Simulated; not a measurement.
# Charge state −1 of V_O in SnO2 (P4_2/mnm), part 2 of 3

How does the lattice of SnO2 (P4_2/mnm) respond to V_O at charge −1, and which states lie at the filling edge? The model is a cell of 72 host atoms with 1 O taken out.

Plane-wave PAW DFT, PBEsol; relaxation and single points of a defect supercell at fixed charge in a uniform background.

So far: Set-up; Relaxation, PBEsol.

## Step 3: Single point

Level of this step: plane-wave PAW DFT, PBEsol; single point of a charged defect supercell on the structure relaxed with PBEsol; PAW set soft_1.

The relaxed structure is kept and the sampling changed to a 2×2×2 shifted mesh. This run also reports how far each state near the gap is spread, and the spin density at the nuclei.

The sampling is now a 2×2×2 shifted mesh.

The input, qm1_M1.point/input.yaml:

```yaml
crystal:
  checkpoint: "../qm1_M1.relax.run"
  host: checkpoint
total_charge: -1
basis:
  ecutwfc: 420
  xc_grid: 2
hamiltonian:
  xc: pbesol
  pseudopotentials: { kind: paw, paw: { folder: soft_1 }, xc_functional: pbe }
kpoints:
  mp_grid: { grid: [2, 2, 2], shift: [0.5, 0.5, 0.5] }
magnetization:
  spin_polarized: true
  initial_magnetization: 1
  spin_locking: { lock_magnetization: hard }
scf:
  occupations: { method: fermi_dirac, width: 0.01 }
  max_iter: 60
output:
  forces: true
  eigenvalues: true
  charged_corrections:
    epsilon: [4.6, 4.6, 4.91]
    static_epsilon: [13.48, 13.48, 10.41]
    defect_position: [0.403126, 0.59683, 0.5]
  eigenstates: { localisation: true }
  populations: true
  efg: {}
  band_densities: [{ bands: [v1, v1] }, { bands: [c1, c1] }]
  write_density: true
  write_potential: true
  volumetric_format: npy
  elf: true
checkpoint:
  read: "../qm1_M1.relax.run"
  write: "../qm1_M1.point.run"
  compress: false
  write_wavefunctions: false
  write_every: 100000
```

Launch:

```bash
> dft run input.yaml --threads 4 --pin off --max-ram 15073MiB --backend cpu --events-out ev --progress --plain --runs-dir out
```

Numbers of over 12 decimals in the logs are rounded to 6 here.

Output:

```text
[...]
crystal.checkpoint: the structure is that of <dir>, a `relax` run, at its step 7: its result, under pbesol at a charge of -1 e; 71 atoms read, 0 with a starting moment; crystal.structure_sha256 for this input is
Sn: output.efg is read without spin–orbit coupling, which moves field gradients at and beside such atoms by some per cent and up to a factor of two; PAW files take it under magnetization.noncollinear and magnetization.spin_orbit
[...]
Crystal: 71 atoms, lattice volume = 876.309 Å³
Basis set: ecut = 420 eV, 17113 PW (Γ), exchange–correlation on 128×128×144 points (8 copies of the dense FFT grid, shifted against one another)
Bands: 381, of which v1, the nominal top of the filled ones, is band 310 counted from 1 (309 counted from 0)
Symmetry: 1 space group operations
[...]
k-points: 4 of 8 (time reversal used)
[...]
Stability of the state it starts from, as read at its close in the collinear treatment: not read negative (Ritz values of 1 − χ₀K, real part plus size of imaginary part, from 1.1 to 2.2, by its mixing steps under no symmetry); [...]
Starting moments: Σ|m| = 1 μB on 71 of 71 sites; this step starts from the density that it was given
[...]
iter 1 solved again at ethr=1.23e-6 eV; its pass at ethr=3.10e-3 eV (dr2=7.59e-3 eV) is discarded
[...]
SCF iter   9: F=-169145.221205 eV  HF=-169145.221205 eV  |F-HF|=1.75e-10  |Δ(HF+E_count)|=  5.53e-10  Δρ=2.21e-7 (↑2.01e-7 ↓2.21e-7)  dr2=1.08e-9  dr2_m=9.29e-11  M=1.000 μB ∫|m|=1.021 μB  ethr=2.05e-12  ⟨swp⟩=8.0  Hψ=15436  notcnv=0
SCF 1 converged in 9 iterations: F = -169145.221205 eV  dr2 = 1.08e-9
[...]
SCF converged after 9 iterations
[...]
Magnetization: 1.0000 μB (310.0000 up, 309.0000 down)
Absolute magnetization: 1.0101 μB (∫|ρ↑−ρ↓|, with the PAW one-centre terms)
[...]
Per-site moments (μB) at R_I (Å): [(0.00630633, 0.851873), (0.00902181, 0.851099), (0.00778441, 0.851168), [... 68 left out ...]
Free energy (F): -169145.221205 eV
[...]
Internal energy: -169145.221205 eV  (E = F + TS)
E sigma→0 (E₀):  -169145.221205 eV
Fermi energy:    11.359801 (↑ 11.675162, ↓ 10.664341) eV
[...]
--- Forces (eV/Å), atoms counted from 1 ---
  atom   1  Sn     0.00561182     0.01090837    -0.00518744
  atom   2  Sn     0.00180851    -0.00038973     0.00311130
  [... 9 atoms left out ...]
  atom  12  O     -0.01509079    -0.04458772    -0.03163350
  [... 12 atoms left out ...]
  atom  25  Sn     0.02742205    -0.02708716    -0.00012078
  [... 1 atom left out ...]
  atom  27  O     -0.04568079    -0.02618666    -0.06592006
  [... 1 atom left out ...]
  atom  29  O      0.02438891     0.04185401    -0.10038293
  [... 2 atoms left out ...]
  atom  32  O     -0.04377322    -0.02192739     0.10013065
  [... 2 atoms left out ...]
  atom  35  O      0.02540812     0.04206131     0.06498036
  [... 10 atoms left out ...]
  atom  46  O      0.00756563    -0.00469929     0.00000122
  [... 14 atoms left out ...]
  atom  61  Sn     0.00206356     0.01049164     0.00782753
  [... 5 atoms left out ...]
  atom  67  Sn    -0.00894695    -0.00895082     0.00642361
  atom  68  O      0.04607508     0.01566160     0.02864794
  [... 3 atoms left out ...]
  max |Σ_I F_I| component: 6.14e-6 eV/Å
--- PAW observables at the nuclei: V_zz in 10²¹ V/m², potentials from the cell's mean, atoms counted from 1 ---
  [... 22 lines on atoms farther from the defect left out ...]
  atom  12  O  V_zz =   -10.578948   η = 0.1601   by run symmetry: allowed
            electrostatic potential = -626.308788 V   contact ρ = 2148.078488 e/Å³   contact ρ_s (e/Å³): all electrons +0.194189, valence +0.216490
  [... 24 lines on atoms farther from the defect left out ...]
  atom  25  Sn V_zz =    -8.415914   η = 0.5409   by run symmetry: allowed
[...]
atom  27  O  V_zz =   -10.440008   η = 0.1291   by run symmetry: allowed
[...]
atom  29  O  V_zz =   -10.437414   η = 0.1365   by run symmetry: allowed
[...]
atom  32  O  V_zz =   -10.436427   η = 0.1362   by run symmetry: allowed
[...]
atom  35  O  V_zz =   -10.439660   η = 0.1282   by run symmetry: allowed
[...]
atom  46  O  V_zz =   -10.841063   η = 0.1563   by run symmetry: allowed
[...]
atom  61  Sn V_zz =    +6.758970   η = 0.3704   by run symmetry: allowed
[...]
atom  67  Sn V_zz =    +6.655730   η = 0.3752   by run symmetry: allowed
[...]
atom  68  O  V_zz =   -10.571421   η = 0.1580   by run symmetry: allowed
[...]
F Makov-Payne    = n/a  (the rows are of the electrons' constant alone; dft place-levels tells what screens the charge)
[...]
--- Band table (eV; the first three rows and the last of 8) ---
[...]
[... further k-points left out ...]
--- Löwdin populations: 71 sites ---
  site symbol       q [e]    m [muB]
     0     Sn     12.3167     0.0185
     1     Sn     12.3203     0.0267
  [... 9 atoms left out ...]
    11      O      6.7969     0.0159
  [... 12 atoms left out ...]
    24     Sn     12.5216     0.0462
  [... 1 atom left out ...]
    26      O      6.7928     0.0143
  [... 1 atom left out ...]
    28      O      6.7927     0.0143
  [... 2 atoms left out ...]
    31      O      6.7928     0.0144
  [... 2 atoms left out ...]
    34      O      6.7928     0.0143
  [... 10 atoms left out ...]
    45      O      6.7973     0.0237
  [... 14 atoms left out ...]
    60     Sn     12.5976     0.0473
  [... 5 atoms left out ...]
    66     Sn     12.6029     0.0485
    67      O      6.7969     0.0162
  [... 3 atoms left out ...]
  spilling = 0.004922 (of n_electrons = 619.000000)
--- Band densities, each state counted as filled ---
  window                                       electrons  max residual (eV)  cut levels
  bands: [v1, v1]                    1.000000 + 1.000000             2.5e-4           0
  bands: [c1, c1]                    1.000000 + 1.000000             1.6e-4           0
```

Run time: 5.1 min. Hardware: 4 threads of Arm Neoverse V2, shared host; peak memory 6.2 GiB; 19 min of CPU time.

Under PBEsol at a 2×2×2 shifted mesh the largest force component on this structure is 0.10 eV/Å, so it isn't at rest in these settings.

From eigenstates.tsv, first k-point; energies on the run's zero. The participation number counts the atoms that a state is spread over, of 71; bands count from 0.

| spin | band | energy (eV) | occupation | participation | largest share on | share |
| --- | --- | --- | --- | --- | --- | --- |
| down | 303 | 8.457 | 1.00 | 36.3 | O52 | 0.06 |
| down | 304 | 8.522 | 1.00 | 30.5 | O41 | 0.06 |
| down | 305 | 8.538 | 1.00 | 36.7 | O52 | 0.04 |
| down | 306 | 8.573 | 1.00 | 37.9 | O46 | 0.05 |
| down | 307 | 8.865 | 1.00 | 45.9 | O52 | 0.03 |
| down | 308 | 9.982 | 1.00 | 17.1 | Sn67 | 0.13 |
| down | 309 | 11.415 | 0.00 | 60.7 | Sn67 | 0.04 |
| down | 310 | 12.018 | 0.00 | 18.2 | Sn25 | 0.19 |
| down | 311 | 12.225 | 0.00 | 18.7 | Sn61 | 0.14 |
| down | 312 | 12.925 | 0.00 | 61.9 | Sn61 | 0.03 |
| down | 313 | 13.019 | 0.00 | 59.6 | Sn2 | 0.04 |
| up | 304 | 8.508 | 1.00 | 30.5 | O41 | 0.06 |
| up | 305 | 8.524 | 1.00 | 36.8 | O52 | 0.04 |
| up | 306 | 8.559 | 1.00 | 38.2 | O44 | 0.04 |
| up | 307 | 8.851 | 1.00 | 45.9 | O52 | 0.03 |
| up | 308 | 9.895 | 1.00 | 16.8 | Sn67 | 0.13 |
| up | 309 | 11.374 | 1.00 | 61.6 | Sn67 | 0.04 |
| up | 310 | 11.975 | 0.00 | 17.8 | Sn25 | 0.19 |
| up | 311 | 12.178 | 0.00 | 18.0 | Sn61 | 0.14 |
| up | 312 | 12.893 | 0.00 | 62.2 | Sn61 | 0.03 |
| up | 313 | 12.991 | 0.00 | 59.2 | Sn2 | 0.04 |
| up | 314 | 13.101 | 0.00 | 57.0 | Sn25 | 0.05 |

Löwdin populations of the atoms near the centre, and their excess over far atoms of the same element, which can also hold differences between inequivalent host sites (the log counts sites from 0):

| atom | distance from the centre (Å) | electrons | excess |
| --- | --- | --- | --- |
| Sn67 | 1.98 | 12.603 | 0.285 |
| Sn61 | 1.99 | 12.598 | 0.280 |
| Sn25 | 2.05 | 12.522 | 0.204 |
| O46 | 2.63 | 6.797 | -0.004 |
| O29 | 2.88 | 6.793 | -0.009 |
| O32 | 2.88 | 6.793 | -0.009 |
| O27 | 2.88 | 6.793 | -0.009 |
| O35 | 2.89 | 6.793 | -0.009 |

The atoms' spheres hold 0.58 of the 1 μB, none over 0.03 μB.

Isotropic hyperfine couplings from the contact spin densities (Fermi contact term with core polarisation, no dipolar part), the largest:

| atom | isotope | distance from the centre (Å) | contact spin density (e/Å³) | A (MHz) |
| --- | --- | --- | --- | --- |
| Sn2 | 119Sn | 7.27 | 5.97 | -1483.7 |
| Sn8 | 119Sn | 5.67 | 4.93 | -1225.6 |
| Sn14 | 119Sn | 5.68 | 4.92 | -1220.9 |
| Sn36 | 119Sn | 5.65 | 4.91 | -1219.5 |
| Sn48 | 119Sn | 5.65 | 4.91 | -1218.3 |
| Sn25 | 119Sn | 2.05 | 4.72 | -1173.2 |
| Sn20 | 119Sn | 6.24 | 4.68 | -1162.6 |
| Sn37 | 119Sn | 6.24 | 4.68 | -1162.2 |
| Sn19 | 119Sn | 3.82 | 4.14 | -1028.0 |
| Sn30 | 119Sn | 3.83 | 4.13 | -1024.6 |

Spin density in the ab plane at fractional z = 0.500, through the centre, with atoms of Sn and O within 0.45 Å of it.

Ten even steps from '0' (-0.17 × 1e-2 e/Å³) to '9' (3.60 × 1e-2 e/Å³), each cell a mean:
```
000000000000000010000000000
013200000000001342000000000
013100000000000222000000000
000000111000000000001100000
000001001100000000000010000
000010001110000000000001000
000010001221100000000000000
000001112332110000000000000
000000122333221000000000110
000000012233321000000000330
000000001234431000000001210
000000000123321000000000000
001000000011110120000000000
024200000000001892000000000
024200000000001597100000000
001100000000000133100000000
000000000000000000000000000
000010000000000000000001000
000010000000000000000010000
000001000000000000001110000
000000000001100000001000110
000000000134200000000001441
000000000012100000000001220
000000000000000000000000000
```
Columns run along a (9.5 Å), rows up along b (9.5 Å). Atoms in or near the plane, at fractional coordinates: Sn at (0.25, 0.25), O at (0.40, 0.10), O at (0.10, 0.40), Sn at (0.25, 0.75), O at (0.10, 0.90), Sn at (0.75, 0.25), O at (0.90, 0.10), O at (0.60, 0.40), Sn at (0.75, 0.75), O at (0.90, 0.60), O at (0.60, 0.90).

Electrostatic potential energy in the ab plane at fractional z = 0.500, through the centre, with atoms of Sn and O within 0.45 Å of it. With pseudopotentials it is smooth inside the atoms' cores, unlike the true potential.

Ten even steps from '_' (-28 eV) to '@' (16 eV), each cell a mean:
```
%%##++++%%@@@@@@@@@@@@@@%%%%%%**==##@@@@@@@@@@@@@@@@%%
%%::____==@@@@@@@@@@@@@@@@@@**____..##@@@@@@@@@@@@@@@@
%%::____--%%%%%%%%@@@@@@@@@@**______##%%%%%%%%@@@@@@@@
@@##----**++----++##%%@@@@@@@@++--++**==--==**%%@@@@@@
@@@@@@%%++::====::++%%@@@@@@@@@@@@##----++--::**%%@@@@
@@@@@@%%--==@@@@++--##@@@@@@@@@@%%**::##@@%%::++%%@@@@
@@@@@@%%==--%%%%----##@@@@@@@@@@%%##::++%%**::**%%@@@@
@@@@@@%%**--::::::**%%@@@@@@@@@@@@%%++::::::==####%%@@
@@@@@@@@%%##****##%%@@@@@@@@@@@@@@@@%%##**####::__..##
@@@@@@@@@@@@%%%%@@@@@@@@@@@@@@@@@@@@@@@@@@@@##..____==
%%@@@@@@@@@@@@@@@@@@@@@@@@%%%%@@@@@@@@@@@@@@@@==..::##
%%%%@@@@@@@@@@@@@@@@@@@@%%%%%%%%@@@@@@@@@@@@@@@@%%%%%%
%%##++++@@@@@@@@@@@@@@@@%%%%%%**++##@@@@@@@@@@@@@@@@%%
%%::____==@@@@@@@@@@@@@@@@@@**____..%%@@@@@@@@@@@@@@@@
%%::____--%%%%%%%%@@@@@@@@@@**______##%%%%%%%%@@@@@@@@
@@##----**++==--++%%@@@@@@@@@@++--++**==--==**%%@@@@@@
@@@@@@%%++::====::++%%@@@@@@@@@@%%##----++--::##%%@@@@
@@@@@@##--==@@@@==--##@@@@@@@@@@%%**::##@@%%::++%%@@@@
@@@@@@%%----%%%%--==%%@@@@@@@@@@%%**::**@@**::**%%@@@@
@@@@@@%%**::::::::**##%%@@@@@@@@@@%%==::::::==####%%@@
@@@@@@@@%%##****##++....==@@@@@@@@%%%%##**####::__::##
@@@@@@@@@@@@%%@@@@--____..%%@@@@@@@@@@@@@@@@##..____==
%%@@@@@@@@@@@@@@@@**....==%%%%@@@@@@@@@@@@@@@@==..::##
%%%%@@@@@@@@@@@@@@@@%%%%%%%%%%%%@@@@@@@@@@@@@@@@%%%%%%
```
Columns run along a (9.5 Å; values clipped at the 3rd and 97th percentile), rows up along b (9.5 Å). Atoms in or near the plane, at fractional coordinates: Sn at (0.25, 0.25), O at (0.40, 0.10), O at (0.10, 0.40), Sn at (0.25, 0.75), O at (0.10, 0.90), Sn at (0.75, 0.25), O at (0.90, 0.10), O at (0.60, 0.40), Sn at (0.75, 0.75), O at (0.90, 0.60), O at (0.60, 0.90).

ELF in the ab plane at fractional z = 0.500, through the centre, with atoms of Sn and O within 0.45 Å of it. It is the smooth field of the valence electrons, not physical close to the nuclei.

Values, 13 rows by 16 columns, each cell a mean:
```
0.50 0.70 0.80 0.40 0.03 0.08 0.14 0.11 0.51 0.70 0.80 0.40 0.04 0.07 0.13 0.11
0.73 0.66 0.74 0.36 0.13 0.09 0.04 0.13 0.73 0.67 0.74 0.34 0.14 0.10 0.04 0.13
0.32 0.52 0.34 0.11 0.08 0.19 0.11 0.04 0.32 0.50 0.32 0.11 0.07 0.17 0.08 0.04
0.05 0.06 0.17 0.08 0.04 0.23 0.25 0.10 0.03 0.06 0.16 0.08 0.04 0.19 0.33 0.28
0.31 0.03 0.10 0.18 0.24 0.38 0.60 0.53 0.16 0.04 0.09 0.15 0.19 0.58 0.71 0.79
0.25 0.06 0.05 0.05 0.14 0.46 0.75 0.64 0.28 0.08 0.05 0.04 0.21 0.77 0.66 0.71
0.25 0.58 0.59 0.21 0.03 0.13 0.35 0.30 0.29 0.57 0.60 0.21 0.05 0.31 0.45 0.23
0.70 0.59 0.78 0.43 0.07 0.05 0.05 0.15 0.67 0.60 0.78 0.44 0.07 0.05 0.03 0.14
0.62 0.76 0.59 0.21 0.16 0.15 0.06 0.08 0.61 0.76 0.59 0.22 0.16 0.15 0.06 0.09
0.09 0.19 0.19 0.05 0.01 0.17 0.11 0.05 0.08 0.19 0.19 0.05 0.01 0.17 0.11 0.05
0.15 0.04 0.15 0.15 0.12 0.34 0.64 0.60 0.15 0.04 0.14 0.15 0.12 0.34 0.64 0.61
0.33 0.03 0.05 0.09 0.23 0.75 0.58 0.78 0.32 0.03 0.05 0.08 0.22 0.75 0.58 0.78
0.15 0.24 0.24 0.06 0.14 0.67 0.74 0.52 0.15 0.26 0.25 0.06 0.13 0.65 0.74 0.52
```
Columns run along a (9.5 Å), rows up along b (9.5 Å). Atoms in or near the plane, at fractional coordinates: Sn at (0.25, 0.25), O at (0.40, 0.10), O at (0.10, 0.40), Sn at (0.25, 0.75), O at (0.10, 0.90), Sn at (0.75, 0.25), O at (0.90, 0.10), O at (0.60, 0.40), Sn at (0.75, 0.75), O at (0.90, 0.60), O at (0.60, 0.90).

(Part 2 of 3 ends here.)

[Logs are printed without paths, hosts, clocks, repeated set-up lines and the standing remarks that a program may print on its own settings, such as how far it seeks lower states.]

[Hosts, paths, dates, database ids (printed as entryN), source tags and the programs' standing remarks are cut or masked in the printed files.]

[A defect's name tells the site on which it was built; relaxed atoms can leave that site.]

[For some hosts the program warned that the k-mesh of the response run may be too coarse for force constants and the static dielectric constant; such warnings are not shown here.]
